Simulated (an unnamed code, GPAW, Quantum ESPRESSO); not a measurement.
# Monolayer T-GeI2: surface electronic structure, part 2 of 3

How far below the vacuum do the levels of monolayer T-GeI2 lie, and where along the normal do they sit? Spin–orbit coupling is left out of the bands unless a step names it.

unnamed code, Quantum ESPRESSO 7.5 and GPAW 26.7.0; DFT, LDA, plane-wave PAW, default files, scalar-relativistic (the session's first sound run).

So far, gap on the k-mesh (eV): step 2 (the crystal that the slab is cut from) 1.75.

**4. Layer-resolved bands, DOS and potential (continued)**

Maxima picked by a test of local sharpness, so broad peaks and shoulders can be missing; peaks within 0.45 eV of a curve's cut are left out. Valence peaks, by row:

```tsv
photon energy (eV)	binding energy (eV)	height (% of the maximum within 13 eV)	main shell	its share (%)
21.2	7.838	7.844	I 5p	99.43
21.2	4.188	30.04	I 5p	84.54
21.2	2.988	53.26	I 5p	89.2
21.2	1.838	100	I 5p	97.56
21.2	0.5876	40.57	I 5p	99.11
21.2	0.08761	26.99	I 5p	99.31
100	24.34	1631	Ge 3d	99.99
100	12.29	100	I 5s	93.87
100	7.788	44.07	Ge 4s	82.9
100	4.188	12.81	I 5p	54.07
100	3.038	20.72	I 5p	62.23
100	1.838	32.42	I 5p	82.06
100	0.5876	26.49	Ge 4s	53.96
100	0.08761	19.18	Ge 4s	57.05
1487	24.34	271.3	Ge 3d	99.94
1487	12.29	82.89	I 5s	94.83
1487	7.788	35.24	Ge 4s	68.16
1487	4.188	31.65	I 5p	77.98
1487	2.988	55.31	I 5p	83.48
1487	1.838	100	I 5p	94.81
1487	0.5876	49.24	I 5p	79.36
1487	0.08761	33.69	I 5p	77.32
8048	24.34	9.573	Ge 3d	98.39
8048	12.29	100	I 5s	97.97
8048	7.788	31.21	Ge 4s	70.61
8048	4.138	19.11	I 5p	84.58
8048	2.988	34.48	I 5p	87.72
8048	1.838	65.01	I 5p	95.55
8048	0.5876	34.61	I 5p	73.98
8048	0.08761	23.88	I 5p	71.48
9252	24.34	6.975	Ge 3d	97.84
9252	12.29	100	I 5s	98.12
9252	7.788	30	Ge 4s	70.92
9252	4.138	17.42	I 5p	84.32
9252	2.988	31.45	I 5p	87.42
9252	1.838	59.19	I 5p	95.38
9252	0.5876	31.96	I 5p	72.8
9252	0.08761	22.08	I 5p	70.24
```

From the valence-band maximum. Table of planar mean, electrostatic potential by z:

z (Å), planar mean, electrostatic potential (eV) and a bar from the least value:
```
        0       5.66 ##############################
        1       5.66 ##############################
        2       5.66 ##############################
        3       5.66 ##############################
        4       5.66 ##############################
        5       5.62 ##############################
        6       4.90 ############################
        7      -1.08 #########
        8      -2.18 ######
        9      -4.18 
       10      -1.69 ########
       11      -0.94 ##########
       12       3.15 ######################
       13       5.54 ##############################
       14       5.65 ##############################
       15       5.66 ##############################
       16       5.66 ##############################
       17       5.66 ##############################
       18       5.66 ##############################
```

Shapes are the site's partial DOS without matrix elements, which overweights lines from ligand s bands. The intensity by emission energy less the core level's binding energy, zero at the valence-band maximum; read off at these points; values in % of the unpolarised maximum:

```tsv
emission energy less the core level's binding energy (eV)	Ge K-beta valence	Ge K-beta valence, E along x	Ge K-beta valence, E along y	Ge K-beta valence, E along z	Ge L3-N1
-26.0	0.444	0.442	0.442	0.448	0.149
-25.0	0.499	0.497	0.497	0.502	0.168
-24.0	0.562	0.560	0.560	0.567	0.190
-23.0	0.637	0.634	0.634	0.643	0.217
-22.0	0.731	0.727	0.727	0.739	0.252
-21.0	0.854	0.849	0.849	0.863	0.295
-20.0	1.02	1.01	1.01	1.03	0.353
-19.0	1.24	1.23	1.23	1.25	0.431
-18.0	1.56	1.56	1.56	1.57	0.544
-17.0	2.07	2.07	2.07	2.07	0.719
-16.0	2.95	2.97	2.97	2.93	1.03
-15.0	4.73	4.80	4.80	4.60	1.74
-14.0	8.96	9.18	9.18	8.51	4.34
-13.0	17.7	17.7	17.7	17.8	11.0
-12.4	21.0	20.2	20.2	22.7	9.41
-12.0	19.4	18.4	18.4	21.5	7.01
-11.0	10.9	10.3	10.3	12.1	4.61
-10.0	7.23	6.97	6.97	7.77	7.05
-9.0	6.74	6.56	6.56	7.10	19.1
-8.0	8.11	7.92	7.92	8.49	86.3
-7.0	11.9	11.5	11.5	12.5	62.3
-6.0	21.1	20.4	20.4	22.6	14.4
-5.0	46.2	44.2	44.2	50.3	6.03
-4.0	86.3	85.2	85.2	88.5	4.51
-3.3	99.8	101	101	97.7	5.61
-3.2	99.9	101	101	97.6	5.74
-3.0	98.5	99.7	99.7	96.1	5.97
-2.0	70.2	71.2	71.2	68.2	9.42
-1.0	36.4	38.8	38.8	31.6	25.1
0.0	18.0	19.4	19.4	15.2	27.5
1.0	9.86	10.4	10.4	8.77	5.24
```

Sums over each group's atoms; left-over states aren't shared out by site. Site centres, by row:

```tsv
group	element	shell	occupied states	centre of occupied part (eV)	centre up to the window's top (eV)
layer 1	I	5s	1.915	-11.92	-11.32
layer 1	I	5p	5.064	-2.359	-1.512
layer 2	Ge	4s	1.98	-6.325	-6.297
layer 2	Ge	4p	1.959	-4.444	0.6118
layer 2	Ge	3d	10	-24.32	-24.32
layer 3	I	5s	1.915	-11.92	-11.32
layer 3	I	5p	5.064	-2.359	-1.512
```

Shapes are the site's partial DOS without matrix elements, which overweights lines from ligand s bands. Emission peaks, by row:

```tsv
line	energy (eV)	height (%)
Ge K-beta valence	-12.39	21.03
Ge K-beta valence	-3.238	100
Ge K-beta valence, E along x	-12.44	20.22
Ge K-beta valence, E along x	-3.238	101.1
Ge K-beta valence, E along y	-12.44	20.22
Ge K-beta valence, E along y	-3.238	101.1
Ge K-beta valence, E along z	-12.34	22.8
Ge K-beta valence, E along z	-3.288	97.72
Ge L3-N1	-12.89	11.13
Ge L3-N1	-7.688	100
Ge L3-N1	-0.4876	35.74
```

The broadened DOS, unweighted empty DOS by E, zero at the valence-band maximum; read off at these points:

E (eV), broadened DOS, unweighted empty DOS (states/eV/cell) and a bar:
```
    -0.96       0.00 
    -0.76       0.00 
    -0.56       0.00 
    -0.36       0.00 
    -0.16       0.00 
     0.04       0.00 
     0.24       0.00 
     0.44       0.00 
     0.64       0.00 
     0.84       0.00 
     0.94       0.00 
     1.14       0.00 
     1.34       0.00 
     1.54       0.01 
     1.74       0.04 
     1.94       0.13 #
     2.14       0.37 ##
     2.34       0.83 ####
     2.54       1.56 ########
     2.74       2.49 #############
     2.94       3.27 #################
     3.14       3.92 #####################
     3.34       5.02 ###########################
     3.54       5.67 ##############################
     3.74       4.19 ######################
     3.94       1.84 ##########
     4.14       0.57 ###
     4.34       0.29 ##
     4.44       0.32 ##
     4.64       0.49 ###
     4.84       0.78 ####
     5.04       1.28 #######
     5.24       2.16 ###########
     5.44       2.88 ###############
     5.64       2.39 #############
     5.84       1.59 ########
     6.04       1.89 ##########
     6.24       2.60 ##############
```

Recipe: projected DOS times atomic cross section and asymmetry factor (linear light, 0° from the polarisation), occupied states only, Fermi edge at 300 K, a Lorentzian width of 0.2 eV growing by 0.03 eV per eV of binding energy, and a resolution of 0.15 eV. Each atom is damped by exp[−depth/(λ cos θ)], θ = 0° from the normal, λ from the universal curve. Curves are cut 10 eV under the photon energy, above any shell that the free atom's threshold puts out of reach, or at the lower edge of the window: 11.2 eV at 21.2 eV, 26.2 eV at 100 eV, 26.2 eV at 1486.7 eV, 26.2 eV at 8047.8 eV and 26.2 eV at 9251.7 eV. Matrix elements of the solid and inelastic losses aren't modelled, nor non-dipole terms, which matter above 3 keV.

How the area divides among the shells (%):

```tsv
shell	21.2 eV	100 eV	1486.7 eV	8047.8 eV	9251.7 eV
I 5s	0.0	5.1	14.3	41.2	43.7
I 5p	94.1	2.3	27.3	41.2	39.6
Ge 4s	0.0	2.6	5.8	12.2	12.5
Ge 4p	5.9	0.4	2.4	1.3	1.1
Ge 3d	0.0	89.6	50.2	4.0	3.1
```

Regions along c: top from 10.5 to 14.9 Å, middle from 8.3 to 10.0 Å.

States with weight above 0.08 nearest the zero at K of the zone, within the window kept, -4.6 to 4.1 eV (levels that the program groups as degenerate share a row):

```tsv
E (eV)	weight, total	weight, top	weight, middle
-3.92	2.00	0.51	0.68
-3.69	1.00	0.32	0.15
-1.84	2.00	0.67	0.36
-0.54	1.00	0.37	0.19
3.41	2.00	0.42	0.96
4.05	1.00	0.24	0.30
```

States with weight above 0.08 nearest the zero at Γ of the zone, within the window kept, -4.6 to 4.1 eV (levels that the program groups as degenerate share a row):

```tsv
E (eV)	weight, total	weight, top	weight, middle
-2.13	1.00	0.30	0.21
-1.21	2.00	0.61	0.44
-0.94	2.00	0.71	0.23
-0.57	1.00	0.22	0.35
2.09	1.00	0.18	0.34
2.68	2.00	0.30	1.17
```

States with weight above 0.08 nearest the zero at M of the zone, within the window kept, -4.6 to 4.1 eV (levels that the program groups as degenerate share a row):

```tsv
E (eV)	weight, total	weight, top	weight, middle
-4.56	1.00	0.28	0.26
-3.01	1.00	0.28	0.31
-2.63	1.00	0.26	0.31
-1.87	1.00	0.35	0.17
-1.28	1.00	0.39	0.07
-1.20	1.00	0.28	0.30
2.75	1.00	0.23	0.29
3.49	1.00	0.25	0.39
3.53	1.00	0.21	0.54
```

The largest force component on a free atom is 0.091 eV/Å. The relaxation held a dispersion term that this run leaves out, so the two needn't agree; the term doesn't enter the levels.

**5. Quantum ESPRESSO: self-consistent run**

This step: DFT, LDA, plane waves, ultrasoft GBRV pseudopotentials, scalar-relativistic (Quantum ESPRESSO 7.5).

The main run's cell is run in Quantum ESPRESSO, with other potentials, to see which digits hang on the program.

The input, scf.in:

```
&control
  calculation = 'scf'
  prefix = 'pes'
  outdir = './tmp'
  pseudo_dir = './pp'
  tprnfor = .true.
/
&system
  ibrav = 0
  nat = 3
  ntyp = 2
  ecutwfc = 40.0
  ecutrho = 200.0
  occupations = 'smearing'
  nbnd = 22
  smearing = 'fd'
  degauss = 0.00147
/
&electrons
  conv_thr = 3e-09
  mixing_beta = 0.3
  electron_maxstep = 120
  mixing_mode = 'local-TF'
/
ATOMIC_SPECIES
I 126.9045 i_lda_v1.uspp.F.UPF
Ge 72.6300 ge_lda_v1.4.uspp.F.UPF
CELL_PARAMETERS angstrom
 4.063760210 0.000000000 -0.000000000
 -2.031880105 3.519319577 -0.000000000
 -0.000000000 -0.000000000 18.395000000
ATOMIC_POSITIONS crystal
I 0.333333333 0.666666667 0.594769495
Ge -0.000000000 -0.000000000 0.500000000
I 0.666666667 0.333333333 0.405230505
K_POINTS automatic
6 6 1 0 0 0
```

Command:

```console
OMP_NUM_THREADS=1 mpirun -n 8 pw.x -nk 4 -in scf.in > scf.out
```

This step gave:

```
free energy       : -4660.3808 eV
Fermi energy      : -0.6518 eV
gap on the k-mesh : 2.082 eV
```

**6. Quantum ESPRESSO: planar potential**

pp.x writes the bare plus Hartree potential and average.x takes its planar mean, whose flat part in the vacuum is the vacuum level.

The input, pp.in:

```
&inputpp
  prefix = 'pes'
  outdir = './tmp'
  filplot = 'v.dat'
  plot_num = 11
/
```

The input, average.in:

```
1
v.dat
1.0
400
3
3.779
```

Command:

```console
OMP_NUM_THREADS=1 pp.x -in pp.in > pp.out
OMP_NUM_THREADS=1 average.x < average.in > average.out
```

This step gave:

| Item | Value |
| --- | --- |
| ionisation potential, upper face | 5.669 eV |
| upper vacuum level less the lowest empty level (Kohn–Sham affinity) | 3.636 eV |
| ionisation potential, lower face | 5.669 eV |
| gap on the path | 2.033 eV |

From the valence-band maximum. The planar mean, electrostatic potential by z:

z (Å), planar mean, electrostatic potential (eV) and a bar from the least value:
```
      0.0        5.7 ##############################
      0.5        5.7 ##############################
      1.0        5.7 ##############################
      1.5        5.7 ##############################
      2.0        5.7 ##############################
      2.5        5.7 ##############################
      3.0        5.7 ##############################
      3.5        5.7 ##############################
      4.0        5.7 ##############################
      4.5        5.7 ##############################
      5.0        5.6 ##############################
      5.5        5.5 ##############################
      6.0        4.9 #############################
      6.5        2.3 ########################
      7.0       -6.7 #########
      7.5      -12.2 
      8.0       -6.2 ##########
      8.5       -1.7 ##################
      9.0       -4.4 #############
      9.5       -4.1 ##############
     10.0       -1.6 ##################
     10.5       -8.0 #######
     11.0      -12.1 
     11.5       -4.6 #############
     12.0        3.3 ##########################
     12.5        5.1 #############################
     13.0        5.5 ##############################
     13.5        5.6 ##############################
     14.0        5.7 ##############################
     14.5        5.7 ##############################
     15.0        5.7 ##############################
     15.5        5.7 ##############################
     16.0        5.7 ##############################
     16.5        5.7 ##############################
     17.0        5.7 ##############################
     17.5        5.7 ##############################
     18.0        5.7 ##############################
```

**7. Projected DOS and spectra**

projwfc.x splits the states by atom and shell, which the spectra need, since each shell has its own cross section.

The input, projwfc.in:

```
&projwfc
  prefix = 'pes'
  outdir = './tmp'
  filpdos = 'pes'
  ngauss = 0
  degauss = 0.00882
  DeltaE = 0.05
  Emin = -30.65
  Emax = 11.35
/
```

Command:

```console
OMP_NUM_THREADS=1 mpirun -n 8 projwfc.x -in projwfc.in > projwfc.out
```

Numbers from this step:

```
gap from the DOS mesh                          : 2.082 eV
share of occupied states in no projected shell : 0.0033 of the occupied states in the window
```

Simulated valence spectra by photon energy, shown to 13 eV, since a deeper line would dwarf them at some energies; the 100 % can be that line's tail at the edge; this run's widths, added to any smearing of the DOS itself: Gaussian 0.15 eV, Lorentzian 0.05 eV. Table of intensity by binding energy, zero at the valence-band maximum; values in % of the maximum within 13 eV:

```tsv
binding energy (eV)	21.2 eV	150 eV	1486.7 eV	8047.8 eV	9251.7 eV
-1.0	0.246	0.220	0.242	0.148	0.138
-0.5	0.592	0.488	0.594	0.369	0.345
0.0	22.2	18.0	23.3	14.8	13.9
0.5	32.3	25.8	33.6	21.3	20.0
1.0	36.0	21.9	31.4	19.1	17.8
1.5	54.6	30.7	45.4	27.3	25.3
2.0	73.1	42.7	62.1	37.2	34.5
2.5	21.3	13.3	18.3	10.2	9.42
3.0	50.7	32.3	44.6	25.6	23.7
3.5	37.4	24.5	33.1	18.6	17.2
4.0	22.7	15.1	20.3	11.3	10.5
4.5	12.0	8.00	10.7	5.83	5.39
5.0	0.529	0.457	0.510	0.293	0.273
5.5	0.232	0.286	0.266	0.162	0.153
6.0	0.165	0.288	0.245	0.161	0.153
6.5	0.178	0.455	0.396	0.285	0.274
7.0	3.74	12.5	12.5	9.76	9.46
7.5	6.34	24.2	23.6	18.1	17.5
8.0	7.35	25.8	25.0	18.4	17.7
8.5	0.162	0.614	0.512	0.375	0.361
9.0	0.0705	0.323	0.221	0.163	0.158
9.5	0.0468	0.278	0.169	0.129	0.126
10.0	0.0356	0.288	0.171	0.138	0.136
10.5	0.0289	0.343	0.216	0.187	0.185
11.0	0.0242	0.493	0.356	0.328	0.326
11.5	-	1.10	0.953	0.926	0.924
12.0	-	44.9	44.7	45.0	45.1
12.5	-	49.0	49.0	48.2	48.1
```

Maxima picked by a test of local sharpness, so broad peaks and shoulders can be missing; peaks within 0.45 eV of a curve's cut are left out. Valence peaks, by row, the first 40 of 63 rows:

```tsv
photon energy (eV)	binding energy (eV)	height (% of the maximum within 13 eV)	main shell	its share (%)
21.2	7.871	11.33	I 5p	99.59
21.2	7.471	6.606	I 5p	99.56
21.2	7.121	5.576	I 5p	99.61
21.2	4.221	31.46	I 5p	83.85
21.2	3.421	48.97	I 5p	86.28
21.2	2.971	53.76	I 5p	89.38
21.2	1.821	100	I 5p	97.83
21.2	1.221	41.35	I 5p	98.61
21.2	0.9213	37.47	I 5p	99.25
21.2	0.5213	36.34	I 5p	99.47
21.2	0.07126	25.43	I 5p	99.55
150	13.22	19.4	I 5s	80.5
150	12.77	31.05	I 5s	85.38
150	12.22	100	I 5s	94.78
150	7.871	40.01	Ge 4s	78.7
150	7.471	25.35	Ge 4s	70.21
150	4.221	20.73	I 5p	69.05
150	3.421	32.13	I 5p	71.34
150	2.971	34.16	I 5p	76.3
150	1.821	57.59	I 5p	92.16
150	1.221	24.75	I 5p	89.38
150	0.8713	24.54	I 5p	81.27
150	0.5213	29.07	I 5p	67.44
150	0.07126	20.61	I 5p	66.65
1487	13.22	19.1	I 5s	82.56
1487	12.77	30.92	I 5s	86.61
1487	12.22	100	I 5s	95.74
1487	7.871	38.87	Ge 4s	70.22
1487	7.471	24.75	Ge 4s	62.31
1487	4.221	27.83	I 5p	77.93
1487	3.421	43.5	I 5p	79.84
1487	2.971	47.26	I 5p	83.58
1487	1.821	84.16	I 5p	95.56
1487	1.221	35.65	I 5p	94.01
1487	0.8713	34.09	I 5p	88.64
1487	0.5213	37.86	I 5p	78.47
1487	0.07126	26.73	I 5p	77.86
8048	13.22	18.46	I 5s	87.8
8048	12.77	29.92	I 5s	91.98
8048	12.22	100	I 5s	98.39
```

Spectra as before, but with a recipe of its own (widths, and in some runs the light), which changes peak heights and what is resolved: Gaussian 0.15 eV, Lorentzian 0.05 eV plus 0 times the binding energy, unpolarised light, analyser at 54.7°, emission 0° from the normal, Fermi edge at 77 K; some photon energies differ too.

**8. Quantum ESPRESSO: bands**

The bands are solved at chosen points on the fixed potential, and their plane-wave coefficients give each state's share by layer.

The input, bands.in:

```
&control
  calculation = 'bands'
  prefix = 'pes'
  outdir = './tmp'
  pseudo_dir = './pp'
  verbosity = 'high'
/
&system
  ibrav = 0
  nat = 3
  ntyp = 2
  ecutwfc = 40.0
  ecutrho = 200.0
  occupations = 'smearing'
  nbnd = 22
  smearing = 'fd'
  degauss = 0.00147
/
&electrons
  conv_thr = 3e-09
  mixing_beta = 0.3
  electron_maxstep = 120
  mixing_mode = 'local-TF'
  diago_full_acc = .true.
/
ATOMIC_SPECIES
I 126.9045 i_lda_v1.uspp.F.UPF
Ge 72.6300 ge_lda_v1.4.uspp.F.UPF
CELL_PARAMETERS angstrom
 4.063760210 0.000000000 -0.000000000
 -2.031880105 3.519319577 -0.000000000
 -0.000000000 -0.000000000 18.395000000
ATOMIC_POSITIONS crystal
I 0.333333333 0.666666667 0.594769495
Ge -0.000000000 -0.000000000 0.500000000
I 0.666666667 0.333333333 0.405230505
K_POINTS crystal
48
 0.33333333 0.33333333 0.00000000 1
 0.31666667 0.31666667 0.00000000 1
 0.30000000 0.30000000 0.00000000 1
 0.28333333 0.28333333 0.00000000 1
 0.26666667 0.26666667 0.00000000 1
 0.25000000 0.25000000 0.00000000 1
 ! [... 40 more points ...]
 0.36666667 0.26666667 0.00000000 1
 0.35000000 0.30000000 0.00000000 1
```

Command:

```console
OMP_NUM_THREADS=1 mpirun -n 8 pw.x -nk 8 -in bands.in > bands.out
```

A(k,E), total over k along the path and E. Zero: valence-band maximum.

Ten even steps from '0' (0.0 eV⁻¹) to '9' (5.3 eV⁻¹), each cell a mean:
```
000000000000000000000233300000
234431000000000000000000000232
542235543100000034566766678556
013333355432225632232233231110
000000001466465332100000000000
000000000001210000000000000000
000000000000000000000000000000
000000000000000000000000000000
000000000000000000000000000000
001223323322022233100000000000
222000000013742221232000022322
000011236658985212335566510000
543323531152024653333332367665
013334335842224544332100000000
000231024100000021333444420000
023223540000000013101222245320
874443100000000000220000000258
012100000000000000002221233220
000000000000000000000001000000
000000000000000000000000000000
000000000000000000000000000000
000000000000000000000000000000
```
Columns: k along the path (Å⁻¹) from 0 to 2.44; rows upwards: E (eV) from -6.59 to 4.72.

Peaks of A(k,E) at the labelled points: for each region the eleven nearest the zero at most, each over 6 % of that point's highest, and the highest may be left out; weight and spread sum the levels within three half widths or 0.3 eV, so near peaks share levels. Peaks of the spectral function, the first 40 of 61 rows:

```tsv
point	weight on	E (eV)	A (1/eV)	weight near the peak	rms spread of levels (eV)
K	total	-3.93	12.69	3	0.107
K	total	-3.69	6.9	3	0.107
K	total	-1.83	12.4	2	0
K	total	-0.53	6.339	1	0
K	total	3.41	12.68	2	0
K	total	4.05	6.363	1	0
K	top	-3.93	3.359	0.861	0.111
K	top	-3.69	2.266	0.861	0.111
K	top	-1.83	4.271	0.689	0
K	top	-0.53	2.328	0.367	0
K	top	3.41	2.747	0.433	0
K	top	4.05	1.596	0.251	0
K	middle	-3.93	4.315	0.845	0.088
K	middle	-3.69	1.187	0.845	0.088
K	middle	-1.83	2.243	0.361	0
K	middle	-0.53	1.353	0.213	0
K	middle	3.41	6.145	0.97	0
K	middle	4.05	2.072	0.324	0
Γ	total	-2.13	6.369	1	0
Γ	total	-1.21	13.16	4	0.136
Γ	total	-0.95	12.94	4	0.136
Γ	total	-0.57	6.682	1	0
Γ	total	2.09	6.375	1	0
Γ	total	2.67	12.7	2	0
Γ	top	-2.13	1.961	0.308	0
Γ	top	-1.21	4.192	1.38	0.136
Γ	top	-0.95	4.784	1.38	0.136
Γ	top	-0.57	1.502	0.218	0
Γ	top	2.09	1.27	0.2	0
Γ	top	2.67	1.965	0.309	0
Γ	middle	-2.13	1.401	0.22	0
Γ	middle	-1.21	2.929	0.685	0.129
Γ	middle	-0.95	1.594	0.685	0.129
Γ	middle	-0.57	2.471	0.381	0
Γ	middle	2.09	2.318	0.361	0
Γ	middle	2.67	7.537	1.19	0
M	total	-4.57	6.154	1	0
M	total	-3.01	6.361	1	0
M	total	-2.63	6.528	1	0
M	total	-1.87	6.405	1	0
```

Levels are drawn here with a half width of 0.05 eV, so heights of A(k,E) don't compare between steps with other widths.

(Continued in part 3 of 3.)

[Logs are printed without paths, hosts, clocks, repeated set-up lines and the standing remarks that a program may print on its own settings, such as how far it seeks lower states.]

[Hosts, paths, dates, database ids (printed as entryN), source tags and the programs' standing remarks are cut or masked in the printed files.]

[Maps of the electrostatic potential energy from the unnamed code leave out the sawtooth potential of an applied field or a dipole correction, so their vacuum need not be flat; work functions include it.]
